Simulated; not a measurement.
# The (100) face of CsCl-type HfRu (6-atom slab): surface electronic structure, part 3 of 4

Wanted: the bands by layer, the work function or ionisation potential, and valence spectra of the (100) face of CsCl-type HfRu (6-atom slab). Spin–orbit coupling is left out of the bands unless a step names it.

DFT, PBEsol, plane-wave PAW, default files, scalar-relativistic (the session's first sound run).

So far, work function, upper face (eV): step 3 (relaxing the atoms) 4.17.

### Step 4. Layer-resolved bands, DOS and potential (continued)

Shapes are the site's partial DOS without matrix elements, which overweights lines from ligand s bands. Table of intensity by emission energy less the core level's binding energy, zero at the Fermi level; read off at these points; values in % of the unpolarised maximum:

```
emission energy less the core level's binding energy (eV)  Hf L-beta5  Ru L-beta2
                                                    -29.0        1.11       0.289
                                                    -28.0        1.19       0.305
                                                    -27.0        1.28       0.327
                                                    -26.0        1.39       0.353
                                                    -25.0        1.52       0.384
                                                    -24.0        1.66       0.420
                                                    -23.0        1.82       0.462
                                                    -22.0        2.02       0.511
                                                    -21.0        2.24       0.568
                                                    -20.0        2.51       0.635
                                                    -19.0        2.82       0.716
                                                    -18.0        3.20       0.813
                                                    -17.0        3.66       0.932
                                                    -16.0        4.23        1.08
                                                    -15.0        4.94        1.27
                                                    -14.0        5.85        1.52
                                                    -13.0        7.02        1.87
                                                    -12.0        8.56        2.33
                                                    -11.0        10.6        2.87
                                                    -10.0        13.6        3.63
                                                     -9.0        17.8        4.87
                                                     -8.0        24.3        6.98
                                                     -7.0        34.2        11.0
                                                     -6.0        49.2        19.6
                                                     -5.0        68.7        39.1
                                                     -4.0        87.7        67.5
                                                     -3.0        98.9        92.0
                                                     -2.6       100.0        98.0
                                                     -2.3        99.5        99.9
                                                     -2.0        97.8        99.0
                                                     -1.0        85.2        80.1
                                                      0.0        66.3        48.9
                                                      1.0        47.2        22.5
```

Sums over each group's atoms; left-over states aren't shared out by site; the window's lower edge cuts through Hf 5p, whose entries are artefacts of the cut. Site centres, by row:

```
       group  element  shell  occupied states  centre of occupied part (eV)  centre up to the window's top (eV)
     layer 1       Hf     6s           0.9583                         -3.45                              -2.748
     layer 1       Hf     5p          2.17e-4                        -29.97                              -29.97
     layer 1       Hf     5d            2.784                        -2.296                             -0.8886
     layer 1       Hf     4f               14                        -12.43                              -12.43
     layer 2       Ru     5s           0.7191                        -4.368                              -3.505
     layer 2       Ru     4d            7.344                        -3.056                              -2.513
     layer 3       Hf     6s           0.7626                          -4.5                              -3.978
     layer 3       Hf     5p          0.01457                        -29.97                              -29.97
     layer 3       Hf     5d            2.852                        -2.981                              -1.815
     layer 3       Hf     4f               14                        -11.77                              -11.77
      middle       Ru     5s           0.7013                        -4.144                              -3.488
      middle       Ru     4d            7.366                         -2.72                              -2.307
other layers       Hf     6s           0.7686                        -4.087                              -3.545
other layers       Hf     5p           0.8084                        -29.95                              -29.95
other layers       Hf     5d            2.807                        -2.489                              -1.803
other layers       Hf     4f               14                        -11.44                              -11.44
other layers       Ru     5s           0.7307                        -2.573                              -1.721
other layers       Ru     4d            7.412                         -1.37                              -1.085
```

The spectra weight each projected shell by its atomic cross section (Dirac–Hartree–Slater) and angular factor, for linear light with the analyser at 30° from the polarisation. Broadening, on top of any smearing of the DOS itself: a Gaussian of 0.6 eV and a Lorentzian of 0.1 eV plus 0.05 times the binding energy (full widths), Fermi edge at 300 K. Each atom is damped by exp[−depth/(λ cos θ)], θ = 45° from the normal, λ from the universal curve. Curves are cut 10 eV under the photon energy, above any shell that the free atom's threshold puts out of reach, or at the lower edge of the window: 10.6 eV at 21.2 eV, 30 eV at 150 eV, 30 eV at 250 eV, 30 eV at 1486.7 eV and 30 eV at 9251.7 eV. A star in tables and legends marks shells that hold the states left over by the projection (0.6 % of the filled ones), a stand-in for orbitals that the files don't project on. Dipole terms alone, which is rough above 3 keV; no background, satellites or final-state effects.

How the area divides among the shells (%):

```
shell  21.2 eV  150 eV  250 eV  1486.7 eV  9251.7 eV
Hf 6s      0.0     0.1     0.1        0.2        6.1
Hf 5p      0.0     0.0     0.0        0.3        6.8
Hf 5d     40.7     0.4     0.1        2.7       16.1
Hf 4f      0.0    96.3    94.1       88.7       55.5
Ru 5s      0.1     0.1     0.1        0.2        4.4
Ru 4d     59.0     3.0     5.6        7.9       10.7
```

The window's lower edge cuts through Hf 5p, so the shares at energies that reach it are artefacts of the cut.

Cross sections used, in Mb an electron:

```
shell  21.2 eV  150 eV  250 eV  1486.7 eV  9251.7 eV
Hf 6s    0.019  0.0051  0.0028     2.0e-4     7.6e-6
Hf 5p        -   0.038   0.021     0.0023     6.4e-5
Hf 5d      4.4  0.0071  0.0046     1.0e-3     7.9e-6
Hf 4f        -    0.50    0.41     0.0073     6.5e-6
Ru 5s    0.017  0.0090  0.0045     2.4e-4     6.5e-6
Ru 4d      3.8   0.047   0.050     0.0013     2.5e-6
```

Regions along c: top from 12.6 to 18.9 Å, middle from 9.4 to 12.6 Å, bottom from 3.0 to 9.4 Å.

States with weight above 0.08 nearest the zero at M of the zone, within the window kept, -7.5 to 1.7 eV (levels that the program groups as degenerate share a row):

```
E (eV)  weight, total  weight, top  weight, middle  weight, bottom
 -2.04           1.00         0.47            0.32            0.20
 -1.96           2.00         0.16            0.28            1.56
 -1.39           2.00         1.05            0.47            0.48
 -0.24           1.00         0.99            0.01            0.00
 -0.08           2.00         0.53            0.95            0.52
  0.10           1.00         0.00            0.98            0.01
  0.23           1.00         0.64            0.21            0.15
  0.54           1.00         0.26            0.52            0.21
  1.00           1.00         0.00            0.27            0.72
  1.14           1.00         0.00            0.00            1.00
```

States with weight above 0.08 nearest the zero at Γ of the zone, within the window kept, -7.5 to 1.7 eV (levels that the program groups as degenerate share a row):

```
E (eV)  weight, total  weight, top  weight, middle  weight, bottom
 -1.78           1.00         0.84            0.15            0.01
 -1.62           2.00         0.04            1.75            0.21
 -1.24           1.00         0.12            0.81            0.07
 -0.59           1.00         0.51            0.37            0.11
 -0.45           2.00         0.00            0.02            1.98
 -0.15           1.00         0.82            0.03            0.14
  0.01           1.00         0.16            0.04            0.80
  0.17           1.00         0.00            0.03            0.97
  0.77           1.00         0.43            0.18            0.38
  1.71           2.00         1.09            0.75            0.15
```

States with weight above 0.08 nearest the zero at X of the zone, within the window kept, -7.5 to 1.7 eV (levels that the program groups as degenerate share a row):

```
E (eV)  weight, total  weight, top  weight, middle  weight, bottom
 -0.84           1.00         0.28            0.39            0.33
 -0.78           1.00         0.00            0.07            0.93
 -0.54           1.00         0.05            0.19            0.77
 -0.46           1.00         0.39            0.21            0.40
 -0.29           1.00         0.38            0.37            0.25
  0.25           1.00         0.63            0.21            0.15
  0.51           1.00         0.58            0.41            0.02
  0.95           1.00         0.35            0.47            0.19
  1.11           1.00         0.13            0.25            0.62
  1.36           1.00         0.47            0.14            0.38
```

The largest force component on a free atom is 0.043 eV/Å, a little over the usual target of 0.03 eV/Å. The work function differs by 0.03 eV from that of the relaxation's coarser mesh, a measure of the mesh error. At the Fermi level the DOS is 4.05 states/eV a cell, and on the broadened curves Ru 4d holds 45 % of the total there.

### Step 5. With LDA

This step: DFT, LDA, plane-wave PAW, default files, scalar-relativistic.

The run is repeated with LDA on the same cell, to see how much the levels hang on the functional.

Contents of input.yaml:

```yaml
crystal:
  lattice:
    - [3.233, 0.0, 0.0]
    - [0.0, 3.233, 0.0]
    - [0.0, 0.0, 22.0825]
  atoms:
    - { symbol: Hf, position: [1.0, 1.0, 0.6755842006] }
    - { symbol: Ru, position: [0.5, 0.5, 0.6093437913] }
    - { symbol: Hf, position: [1.0, 1.0, 0.5341884992] }
    - { symbol: Ru, position: [0.5, 0.5, 0.4635913505] }
    - { symbol: Hf, position: [1.0, 1.0, 0.390195856] }
    - { symbol: Ru, position: [0.5, 0.5, 0.316993094] }
kpoints:
  mp_grid: { grid: [12, 12, 1] }
scf:
  occupations: { method: fermi_dirac, width: 0.05 }
  n_extra_bands: 8
hamiltonian:
  xc: lda
  pseudopotentials: { kind: paw }
output:
  forces: true
  write_potential: true
  volumetric_format: []
  eigenstates:
    kpoints:
      - [0.5, 0.5, 0.0]
      - [0.475, 0.475, 0.0]
      - [0.45, 0.45, 0.0]
      - [0.425, 0.425, 0.0]
      - [0.4, 0.4, 0.0]
      - [0.375, 0.375, 0.0]
      # [... 40 more points ...]
      - [0.5, 0.42857143, 0.0]
      - [0.5, 0.46428571, 0.0]
    e_range: [-8.0, 4.0]
    unfold:
      supercell_matrix: [[1, 0, 0], [0, 1, 0], [0, 0, 1]]
      layers:
        axis: 3
        edges: [0.135854, 0.426893, 0.426993, 0.571666, 0.571766, 0.856723]
efield:
  axis: 3
  dipole_correction: true
```

Run with:

```bash
$ dft run input.yaml --threads 4 --pin off --max-ram 14336MiB --backend cpu --events-out ev --progress --plain --runs-dir out
```

Numbers of over 12 decimals in the logs are rounded to 6 here.

What it wrote:

```text
[...]
Crystal: 6 atoms, lattice volume = 230.813 Å³
Basis set: ecut = 420 eV, 4513 PW (Γ)
Bands: 71, of which v1, the nominal top of the filled ones, is band 63 counted from 1 (62 counted from 0)
Symmetry: 8 space group operations
[...]
k-points: 28 of 144
[...]
SCF iter   1: F=—  HF=-63705.271563 eV  |F-HF|=—  |Δ(HF+E_count)|=         —  Δρ=1.83e-2  dr2=7.01e0  ethr=1.77e-3  p=0.034 e·Å  D=2.63e-2 V/Å  ΔV_dip=-0.58 eV  dr2_dipole=4.44e0  V_vac-E_F(+/−)=4.13/4.71 eV  ⟨swp⟩=6.1  Hψ=6640  notcnv=0
[...]
SCF iter  11: F=-63705.109826 eV  HF=-63705.109826 eV  |F-HF|=7.25e-8  |Δ(HF+E_count)|=   5.76e-7  Δρ=3.50e-6  dr2=3.49e-8  ethr=7.94e-11  p=0.011 e·Å  D=8.29e-3 V/Å  ΔV_dip=-0.18 eV  dr2_dipole=5.20e-10  V_vac-E_F(+/−)=4.24/4.42 eV  ⟨swp⟩=12.0  Hψ=17075  notcnv=0
[...]
SCF 1 converged in 11 iterations: F = -63705.109826 eV  dr2 = 3.49e-8
[...]
SCF converged after 11 iterations
Free energy (F): -63705.109826 eV
[...]
Internal energy: -63705.079375 eV  (E = F + TS)
E sigma→0 (E₀):  -63705.094600 eV
Entropy (-TS):   -0.030451 eV (-5.075 meV/atom)
Fermi energy:    7.497067 eV
Dipole field:    D = 0.008264 V/Å  (p = 0.010541 e·Å, saw-weighted, corrected)
Work function:   Φ+ = 4.2379 eV   Φ− = 4.4213 eV
[...]
--- Forces (eV/Å), atoms counted from 1 ---
  atom   1  Hf     0.00000000     0.00000000    -0.40664306
  atom   2  Ru     0.00000000     0.00000000     0.10200734
  atom   3  Hf    -0.00000000     0.00000000    -0.04528035
  atom   4  Ru     0.00000000     0.00000000     0.04847179
  atom   5  Hf    -0.00000000     0.00000000    -2.43306259
  atom   6  Ru     0.00000000     0.00000000     2.73454489
  max |Σ_I F_I| component: 3.80e-5 eV/Å
--- Band table (eV; the first three rows and the last of 28) ---
  k-point 0: bands = [... 59 lower, 6.2733, 6.8935, 7.0601, 7.0601, 7.3499, 7.4870, 7.6799, 8.2450, ... 4 higher]
  k-point 1: bands = [... 59 lower, 6.1614, 6.9093, 7.0830, 7.1183, 7.3571, 7.5765, 7.6489, 8.3603, ... 4 higher]
  k-point 2: bands = [... 59 lower, 5.9746, 6.6955, 7.0945, 7.2396, 7.3646, 7.6965, 7.9251, 8.6614, ... 4 higher]
  k-point 27: bands = [... 59 lower, 7.2581, 7.4555, 7.4555, 7.5882, 7.7198, 8.0194, 8.4811, 8.6229, ... 4 higher]
```

It took 36 s on 4 threads of Arm Neoverse V2, shared host; peak memory 0.9 GiB.

Numbers from this step:

- free energy: -63705.1098 eV
- energy at zero smearing: -63705.0946 eV
- smearing term TS: 0.03045 eV
- Fermi energy: 7.497 eV
- work function, upper face: 4.237 eV
- work function, lower face: 4.421 eV

A(k,E), total over k along the path and E. Zero: Fermi level.

Ten even steps from '_' (0.0 eV⁻¹) to '@' (9.2 eV⁻¹), each cell a mean:
```
__..::==**++++++++==++**##**--::--====--------====--==::..__
....::------::..::::....__..::--::::--==--==++==++++==--....
--++++++++==--::......::::::::..::--::::----------====--==--
==++++==::::::----::::......::----::::::--------==----++++==
**--..::::____..::==++++++++++==......--::::----::::----==**
::--____::--::::--==++******++==++++**++******====----::::::
__..::____..::----::..........::::--==--==--::::::--::....__
==--::==------::..::----------::----::::....::::::--++==--==
++**%%**++++====++****%%%%%%##**##++======--====**==--++**++
==--==++==::--++++++==::..::==**----==----======----========
..::--++##@@##**++==--::::::::..==**++==------::----==--::..
%%##**++++====::..__..........::--::--++++++++++++++++**##%%
------====++++====::::......::..__::..__......::--==++==----
......::::::--====--::------::----::::----==++++++==::......
::::::..____....::++==------======--::::::::..::--::::::::::
::::........__..____..------::..__::----------..______..::::
____________..__....____________........____________________
______________..__....______....__..________________________
________________..____......____..__________________________
__________________..__________..____________________________
____________________..______..______________________________
______________________......________________________________
```
Columns: k along the path (Å⁻¹) from 0 to 3.32; rows upwards: E (eV) from -7.7 to 1.92.

[end of part 3 of 4]

[Logs are printed without paths, hosts, clocks, repeated set-up lines and the standing remarks that a program may print on its own settings, such as how far it seeks lower states.]

[Hosts, paths, dates, database ids (printed as entryN), source tags and the programs' standing remarks are cut or masked in the printed files.]

[Maps of the electrostatic potential energy from the program leave out the sawtooth potential of an applied field or a dipole correction, so their vacuum need not be flat; work functions include it.]
